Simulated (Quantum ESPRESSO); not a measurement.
## Energy-loss spectra of LiBr at finite momentum

What would EELS show for LiBr at finite q?

Calculated with Quantum ESPRESSO 7.5; DFT, PBE, plane waves with norm-conserving potentials (PseudoDojo), scalar-relativistic, Liouville-Lanczos linear response at finite momentum transfer.

## (1) Starting point

The structure is cubic, space group Fm-3m (No. 225). Conventional cell: a = 5.501 Å, b = 5.501 Å, c = 5.501 Å, α = 90.00°, β = 90.00°, γ = 90.00°. Br has 6 Li at 2.75 Å nearest. Nearest to Li lie 6 Br at 2.75 Å. Farther neighbours and most contacts between anions are not listed.

## (2) Ground state

The self-consistent density comes first; it also tells whether there is a gap, which decides the occupations and the need for a Drude term.

This step: DFT, PBE, plane waves with norm-conserving potentials (PseudoDojo), scalar-relativistic, ground state (Quantum ESPRESSO 7.5).

scf.in reads:

```
&control
  calculation = 'scf'
  prefix = 'x'
  outdir = './tmp'
  pseudo_dir = './'
  verbosity = 'high'
/
&system
  ibrav = 0
  nat = 2
  ntyp = 2
  ecutwfc = 90
  occupations = 'smearing'
  smearing = 'fd'
  degauss = 0.003675
  nbnd = 9
/
&electrons
  conv_thr = 1e-09
  electron_maxstep = 100
/
ATOMIC_SPECIES
  Br 1.0 Br.upf
  Li 1.0 Li.upf
CELL_PARAMETERS angstrom
  0.000000000000 2.750650000000 2.750650000000
  2.750650000000 0.000000000000 2.750650000000
  2.750650000000 2.750650000000 0.000000000000
ATOMIC_POSITIONS crystal
  Br 0.500000000000 0.500000000000 0.500000000000
  Li 0.000000000000 0.000000000000 0.000000000000
K_POINTS automatic
  7 7 7 0 0 0
```

The run is started by

```
$ mpirun -n 4 pw.x -nk 4 -in scf.in
```

What it wrote:

```text
for quantum simulation of materials; please cite

     using ibrav=0 with symmetry is DISCOURAGED, use correct ibrav instead

     G-vector sticks info
     --------------------
     sticks:   dense  smooth     PW     G-vecs:    dense   smooth      PW
     Sum        1345    1345    379                32455    32455    5029

     Using Slab Decomposition

     bravais-lattice index     =            0
     lattice parameter (alat)  =       7.3510  a.u.
[...]
hartree contribution      =       6.53527636 Ry
     xc contribution           =     -13.79969224 Ry
     ewald contribution        =     -29.98194216 Ry

     convergence has been achieved in   7 iterations

     XML data file, charge density, pseudopotentials, collected wavefunctions

                                        0.00s GPU  (     180 calls)

=------------------------------------------------------------------------------=
   JOB DONE.
=------------------------------------------------------------------------------=
[key lines of the parts left out:]
!    total energy              =     -46.10240326 Ry
the Fermi energy is     3.9552 ev
```

Elapsed: 3.1 s, on 4 MPI ranks of Arm Neoverse V2, shared host; peak memory 0.07 GiB; 12 s of CPU time.

Read-outs, printed or worked out from the files:

* total energy: -46.10 Ry
* gap on the k-mesh: 4.938 eV
* direct gap on the mesh: 4.938 eV

There is a gap, 4.94 eV on this mesh (points off the mesh can give less).

## (3) Ground state with the final occupations

With the gap or the metal settled, the ground state is repeated with the fitting occupations, and the later steps take its density.

Changes to scf.in since step 2:

```diff
@@ -12,6 +12,3 @@
   ecutwfc = 90
-  occupations = 'smearing'
-  smearing = 'fd'
-  degauss = 0.003675
-  nbnd = 9
+  occupations = 'fixed'
 /
```

The run is started by

```
$ mpirun -n 4 pw.x -nk 4 -in scf.in
```

What it wrote:

```text
[banner, memory and clock lines left out]

     using ibrav=0 with symmetry is DISCOURAGED, use correct ibrav instead

     G-vector sticks info

     bravais-lattice index     =            0
     lattice parameter (alat)  =       7.3510  a.u.
     unit-cell volume          =     280.8876 (a.u.)^3
     number of atoms/cell      =            2
     number of atomic types    =            2
     number of electrons       =        10.00
     number of Kohn-Sham states=            5
[...]
!    total energy              =     -46.10240326 Ry
     estimated scf accuracy    <          5.3E-11 Ry

     The total energy is the sum of the following terms:
     one-electron contribution =      -8.85604105 Ry
     hartree contribution      =       6.53526907 Ry
     xc contribution           =     -13.79968913 Ry
     ewald contribution        =     -29.98194216 Ry

     convergence has been achieved in   8 iterations

     XML data file, charge density, pseudopotentials, collected wavefunctions

                                        0.00s GPU  (     152 calls)
```

Run time: 2.5 s. Hardware: 4 MPI ranks; peak memory 0.07 GiB; 9.5 s of CPU time.

## (4) Loss function, TDDFT

At finite momentum transfer the loss function −Im 1/ε shows plasmons and single-particle transitions.

This step: DFT, PBE, plane waves with norm-conserving potentials (PseudoDojo), scalar-relativistic, Liouville-Lanczos linear response at finite momentum transfer (Quantum ESPRESSO 7.5).

eels.in reads:

```
&lr_input
  prefix = 'x'
  outdir = './tmp'
  restart = .false.
/
&lr_control
  calculator = 'lanczos'
  itermax = 300
  q1 = 0.18573
  q2 = 0.0
  q3 = 0.0
  approximation = 'TDDFT'
  pseudo_hermitian = .true.
/
```

spectrum.in reads:

```
&lr_input
  prefix = 'x'
  outdir = './tmp'
  eels = .true.
  itermax0 = 300
  itermax = 20000
  extrapolation = 'osc'
  epsil = 0.02205
  units = 1
  start = 0.0
  end = 40
  increment = 0.08
/
```

The run is started by

```
$ mpirun -n 4 turbo_eels.x -nk 4 -in eels.in
$ turbo_spectrum.x -in spectrum.in
```

What it wrote:

```text
[banner, memory and clock lines left out]

     IMPORTANT: XC functional enforced from input :
     Exchange-correlation= PBE
                           (   1   4   3   4   0   0   0)
     Any further DFT definition will be discarded

     G-vector sticks info

     I. Timrov, N. Vast, R. Gebauer, and S. Baroni,
     Electron energy loss and inelastic x-ray scattering cross sections
     from time-dependent density-functional perturbation theory
     Phys. Rev. B 88, 064301 (2013); ibid. 91, 139901 (2015).

     I. Timrov, N. Vast, R. Gebauer, and S. Baroni,
     to time-dependent density-functional perturbation theory
     Comp. Phys. Commun. 196, 460 (2015).

     O. Motornyi, N. Vast, I. Timrov, O. Baseggio, S. Baroni, and A. Dal Corso
     Electron energy loss spectroscopy of bulk gold with ultrasoft
     pseudopotentials and the Liouville-Lanczos method
     Phys. Rev. B  102, 035156 (2020).

     Using the TDDFT approximation

     Transferred momentum: q = (   0.18573   0.00000   0.00000  ) in units 2*pi/a

     G-vector sticks info

     bravais-lattice index     =            0
     lattice parameter (alat)  =       7.3510  a.u.
     unit-cell volume          =     280.8876 (a.u.)^3
     number of atoms/cell      =            2
     number of atomic types    =            2
     number of electrons       =        10.00
     number of Kohn-Sham states=            5
     kinetic-energy cutoff     =      90.0000  Ry
     charge density cutoff     =     360.0000  Ry
     Exchange-correlation= PBE
                           (   1   4   3   4   0   0   0)

     celldm(1)=   7.351047  celldm(2)=   0.000000  celldm(3)=   0.000000
     celldm(4)=   0.000000  celldm(5)=   0.000000  celldm(6)=   0.000000

     crystal axes: (cart. coord. in units of alat)
               a(1) = (   0.000000   0.707107   0.707107 )
               a(2) = (   0.707107   0.000000   0.707107 )
               a(3) = (   0.707107   0.707107   0.000000 )

     reciprocal axes: (cart. coord. in units 2 pi/alat)
               b(1) = ( -0.707107  0.707107  0.707107 )
               b(2) = (  0.707107 -0.707107  0.707107 )
               b(3) = (  0.707107  0.707107 -0.707107 )

     ./Br.upf
     Pseudo is Norm-conserving + core correction, Zval =  7.0
     Generated using ONCVPSP code by D. R. Hamann
     Using radial grid of 1098 points,  6 beta functions with:
                l(1) =   0
                l(2) =   0
                l(3) =   1
                l(4) =   1
                l(5) =   2
                l(6) =   2

     ./Li.upf
     Pseudo is Norm-conserving, Zval =  3.0
     Generated using ONCVPSP code by D. R. Hamann
     Using radial grid of 1944 points,  4 beta functions with:
                l(1) =   0
                l(2) =   0
                l(3) =   1
                l(4) =   1

     atomic species   valence    mass     pseudopotential
     Br                7.00     1.00000     Br( 1.00)
     Li                3.00     1.00000     Li( 1.00)

     48 Sym. Ops., with inversion, found

   Cartesian axes

     site n.     atom                  positions (alat units)
         1        Br     tau(   1) = (   0.7071068   0.7071068   0.7071068  )
         2        Li     tau(   2) = (   0.0000000   0.0000000   0.0000000  )

     number of k points=   140

     Number of k-points >= 100: set verbosity='high' to print them.

     Dense  grid:    32455 G-vectors     FFT dimensions: (  45,  45,  45)

     The potential is recalculated from file :

     Starting wfcs are    6 atomic wfcs

     Band Structure Calculation
     Davidson diagonalization with overlap

     ethr =  1.00E-11,  avg # of iterations = 10.6

     End of band structure calculation

     Number of k-points >= 100: set verbosity='high' to print the bands.

     highest occupied level (ev):     2.0149

     XML data file, pseudopotentials, collected wavefunctions

     bravais-lattice index     =            0
     lattice parameter (a_0)   =       7.3510  a.u.
     unit-cell volume          =     280.8876 (a.u.)^3
     number of atoms/cell      =            2
     number of atomic types    =            2
     kinetic-energy cut-off    =      90.0000  Ry
     charge density cut-off    =     360.0000  Ry
     Exchange-correlation= PBE
                           (   1   4   3   4   0   0   0)

     celldm(1)=    7.35105  celldm(2)=    0.00000  celldm(3)=    0.00000
     celldm(4)=    0.00000  celldm(5)=    0.00000  celldm(6)=    0.00000

     crystal axes: (cart. coord. in units of a_0)
               a(1) = (  0.0000  0.7071  0.7071 )
               a(2) = (  0.7071  0.0000  0.7071 )
               a(3) = (  0.7071  0.7071  0.0000 )

     reciprocal axes: (cart. coord. in units 2 pi/a_0)
               b(1) = ( -0.7071  0.7071  0.7071 )
               b(2) = (  0.7071 -0.7071  0.7071 )
               b(3) = (  0.7071  0.7071 -0.7071 )

     Atoms inside the unit cell:

   Cartesian axes

     site n.  atom      mass           positions (a_0 units)
        1     Br      1.0000   tau( 1) = (    0.70711    0.70711    0.70711  )
        2     Li      1.0000   tau( 2) = (    0.00000    0.00000    0.00000  )

      8 Sym.Ops. (no q -> -q+G )

                                    s                        frac. trans.

      isym =  1     identity

 cryst.   s( 1) = (     1          0          0      )
                  (     0          1          0      )
                  (     0          0          1      )

 cart.    s( 1) = (  1.0000000 -0.0000000  0.0000000 )
                  ( -0.0000000  1.0000000  0.0000000 )
                  ( -0.0000000  0.0000000  1.0000000 )

 cryst.   s( 2) = (    -1          0          0      )
                  (    -1          0          1      )
                  (    -1          1          0      )

 cart.    s( 2) = (  1.0000000  0.0000000 -0.0000000 )
                  ( -0.0000000 -1.0000000 -0.0000000 )
                  ( -0.0000000 -0.0000000 -1.0000000 )

 cryst.   s( 3) = (     0         -1          1      )
                  (     0          0          1      )
                  (    -1          0          1      )

 cart.    s( 3) = (  1.0000000 -0.0000000 -0.0000000 )
                  ( -0.0000000 -0.0000000  1.0000000 )
                  ( -0.0000000 -1.0000000  0.0000000 )

 cryst.   s( 4) = (     0          1         -1      )
                  (    -1          1          0      )
                  (     0          1          0      )

 cart.    s( 4) = (  1.0000000  0.0000000  0.0000000 )
                  ( -0.0000000  0.0000000 -1.0000000 )
                  ( -0.0000000  1.0000000 -0.0000000 )

 cryst.   s( 5) = (     0         -1          1      )
[...]
cart.    s( 5) = (  1.0000000 -0.0000000 -0.0000000 )
[...]
cryst.   s( 6) = (     0          1         -1      )
[...]
cart.    s( 6) = (  1.0000000  0.0000000  0.0000000 )
[...]
cryst.   s( 7) = (    -1          0          0      )
                  (    -1          1          0      )
                  (    -1          0          1      )

 cart.    s( 7) = (  1.0000000 -0.0000000  0.0000000 )
                  ( -0.0000000 -0.0000000 -1.0000000 )
                  ( -0.0000000 -1.0000000 -0.0000000 )

 cryst.   s( 8) = (     1          0          0      )
                  (     0          0          1      )
                  (     0          1          0      )

 cart.    s( 8) = (  1.0000000  0.0000000 -0.0000000 )
                  ( -0.0000000  0.0000000  1.0000000 )
                  ( -0.0000000  1.0000000  0.0000000 )

     G cutoff =  492.7665  (  32455 G-vectors)     FFT grid: ( 45, 45, 45)
     number of k points=   140
                       cart. coord. in units 2pi/a_0
        k(    1) = (   0.0000000   0.0000000   0.0000000), wk =   0.0058309
        k(    2) = (   0.1857300   0.0000000   0.0000000), wk =   0.0000000
        k(    3) = (   0.1010153   0.1010153  -0.1010153), wk =   0.0233236
        k(    4) = (   0.2867453   0.1010153  -0.1010153), wk =   0.0000000
        k(    5) = (   0.2020305   0.2020305  -0.2020305), wk =   0.0233236
        k(    6) = (   0.3877605   0.2020305  -0.2020305), wk =   0.0000000
        k(    7) = (   0.3030458   0.3030458  -0.3030458), wk =   0.0233236
        k(    8) = (   0.4887758   0.3030458  -0.3030458), wk =   0.0000000
        k(    9) = (   0.2020305  -0.0000000   0.0000000), wk =   0.0058309
        k(   10) = (   0.3877605  -0.0000000   0.0000000), wk =   0.0000000
        k(   11) = (   0.3030458   0.1010153  -0.1010153), wk =   0.0233236
        k(   12) = (   0.4887758   0.1010153  -0.1010153), wk =   0.0000000
        k(   13) = (   0.4040610   0.2020305  -0.2020305), wk =   0.0233236
        k(   14) = (   0.5897910   0.2020305  -0.2020305), wk =   0.0000000
        k(   15) = (  -0.2020305  -0.4040610   0.4040610), wk =   0.0233236
        k(   16) = (  -0.0163005  -0.4040610   0.4040610), wk =   0.0000000
[...]
k(  133) = (   0.6060915   0.4040610   0.0000000), wk =   0.0233236
        k(  134) = (   0.7918215   0.4040610   0.0000000), wk =   0.0000000
        k(  135) = (  -0.6060915   0.4040610   0.0000000), wk =   0.0233236
        k(  136) = (  -0.4203615   0.4040610   0.0000000), wk =   0.0000000
        k(  137) = (  -0.4040610   0.6060915  -0.0000000), wk =   0.0233236
        k(  138) = (  -0.2183310   0.6060915  -0.0000000), wk =   0.0000000
        k(  139) = (   0.4040610   0.6060915   0.0000000), wk =   0.0233236
        k(  140) = (   0.5897910   0.6060915   0.0000000), wk =   0.0000000

     ./Br.upf
     Pseudo is Norm-conserving + core correction, Zval =  7.0
     Generated using ONCVPSP code by D. R. Hamann
     Using radial grid of 1098 points,  6 beta functions with:
                l(1) =   0
                l(2) =   0
                l(3) =   1
                l(4) =   1
                l(5) =   2
                l(6) =   2

     ./Li.upf
     Pseudo is Norm-conserving, Zval =  3.0
     Generated using ONCVPSP code by D. R. Hamann
     Using radial grid of 1944 points,  4 beta functions with:
                l(1) =   0
                l(2) =   0
                l(3) =   1
                l(4) =   1

     LANCZOS LINEAR-RESPONSE SPECTRUM CALCULATION

     Using the pseudo-Hermitian Lanczos algorithm

     Number of Lanczos iterations =    300

     Lanczos iteration:      1
     alpha(00000001)=  0.000000
     beta (00000001)=  0.364964
     gamma(00000001)=  0.364964
     z1=       1  0.000000000000000E+00  0.000000000000000E+00

     Lanczos iteration:      2
     alpha(00000002)=  0.000000
     beta (00000002)=  5.853588
     gamma(00000002)=  5.853588
     z1=       1  0.623488521562046E-01  0.178880970026261E-17

     Lanczos iteration:      3
     alpha(00000003)=  0.000000
     beta (00000003)= 20.436388
     gamma(00000003)= 20.436388
     z1=       1  0.000000000000000E+00  0.000000000000000E+00

     Lanczos iteration:      4
     alpha(00000004)=  0.000000
     beta (00000004)= 36.538875
     gamma(00000004)= 36.538875
     z1=       1 -0.348720459625197E-01  0.679903552261644E-15

     Lanczos iteration:      5
     alpha(00000005)=  0.000000
     beta (00000005)= 58.057623
     gamma(00000005)= 58.057623
     z1=       1  0.000000000000000E+00  0.000000000000000E+00

     Lanczos iteration:      6
     alpha(00000006)=  0.000000
     beta (00000006)= 49.341330
     gamma(00000006)= 49.341330
     z1=       1  0.410322974582694E-01 -0.110603477147536E-14

     Lanczos iteration:      7
     alpha(00000007)=  0.000000
     beta (00000007)= 39.927465
     gamma(00000007)= 39.927465
     z1=       1  0.000000000000000E+00  0.000000000000000E+00

     Lanczos iteration:      8
     alpha(00000008)=  0.000000
     beta (00000008)= 45.489294
     gamma(00000008)= 45.489294
     z1=       1 -0.360154111660244E-01  0.127900238723435E-14

     Lanczos iteration:      9
     alpha(00000009)=  0.000000
     beta (00000009)= 52.536263
     gamma(00000009)= 52.536263
     z1=       1  0.000000000000000E+00  0.000000000000000E+00

     Lanczos iteration:     10
     alpha(00000010)=  0.000000
     beta (00000010)= 45.371009
     gamma(00000010)= 45.371009
     z1=       1  0.417031745865782E-01 -0.167169818930370E-14

[... 280 further cycles ...]
     Lanczos iteration:    291
     alpha(00000291)=  0.000000
     beta (00000291)= 46.419381
     gamma(00000291)= 46.419381
     z1=       1  0.000000000000000E+00  0.000000000000000E+00

     Lanczos iteration:    292
     alpha(00000292)=  0.000000
     beta (00000292)= 46.570722
     gamma(00000292)= 46.570722
     z1=       1 -0.439469592153508E-02  0.271118181875446E-13

     Lanczos iteration:    293
     alpha(00000293)=  0.000000
     beta (00000293)= 46.207284
     gamma(00000293)= 46.207284
     z1=       1  0.000000000000000E+00  0.000000000000000E+00

     Lanczos iteration:    294
     alpha(00000294)=  0.000000
     beta (00000294)= 46.852128
     gamma(00000294)= 46.852128
     z1=       1  0.433421003869174E-02 -0.276292568961347E-13

     Lanczos iteration:    295
     alpha(00000295)=  0.000000
     beta (00000295)= 45.960940
     gamma(00000295)= 45.960940
     z1=       1  0.000000000000000E+00  0.000000000000000E+00

     Lanczos iteration:    296
     alpha(00000296)=  0.000000
     beta (00000296)= 46.772748
     gamma(00000296)= 46.772748
     z1=       1 -0.425898364412692E-02  0.280271563474878E-13

     Lanczos iteration:    297
     alpha(00000297)=  0.000000
     beta (00000297)= 45.872717
     gamma(00000297)= 45.872717
     z1=       1  0.000000000000000E+00  0.000000000000000E+00

     Lanczos iteration:    298
     alpha(00000298)=  0.000000
     beta (00000298)= 47.170407
     gamma(00000298)= 47.170407
     z1=       1  0.414181607088234E-02 -0.281136757974360E-13

     Lanczos iteration:    299
     alpha(00000299)=  0.000000
     beta (00000299)= 45.984618
     gamma(00000299)= 45.984618
     z1=       1  0.000000000000000E+00  0.000000000000000E+00

     Lanczos iteration:    300
     alpha(00000300)=  0.000000
     beta (00000300)= 46.841336
     gamma(00000300)= 46.841336
     z1=       1 -0.406606314533430E-02  0.284548804771533E-13
     End of Lanczos iterations

     Finished linear response calculation...

                                        0.00s GPU  (     150 calls)
                                        0.00s GPU  (    2700 calls)

     US routines

     EELS routines
                                        0.00s GPU  (     150 calls)
```

Run time: 97 s. Hardware: 4 MPI ranks; peak memory 0.14 GiB.

Numbers from this step:

- f-sum rule violated by: 25.82 %
- centre of weight of the strongest loss peak in the window: 17.56 eV

(Part 1 of 2 ends here.)

[Machine, clock, banner and «Message from routine» lines are left out of the logs.]

[Logs are printed without paths, hosts, clocks, repeated set-up lines and the standing remarks that a program may print on its own settings, such as how far it seeks lower states.]

[Hosts, paths, dates, database ids (printed as entryN), source tags and the programs' standing remarks are cut or masked in the printed files.]
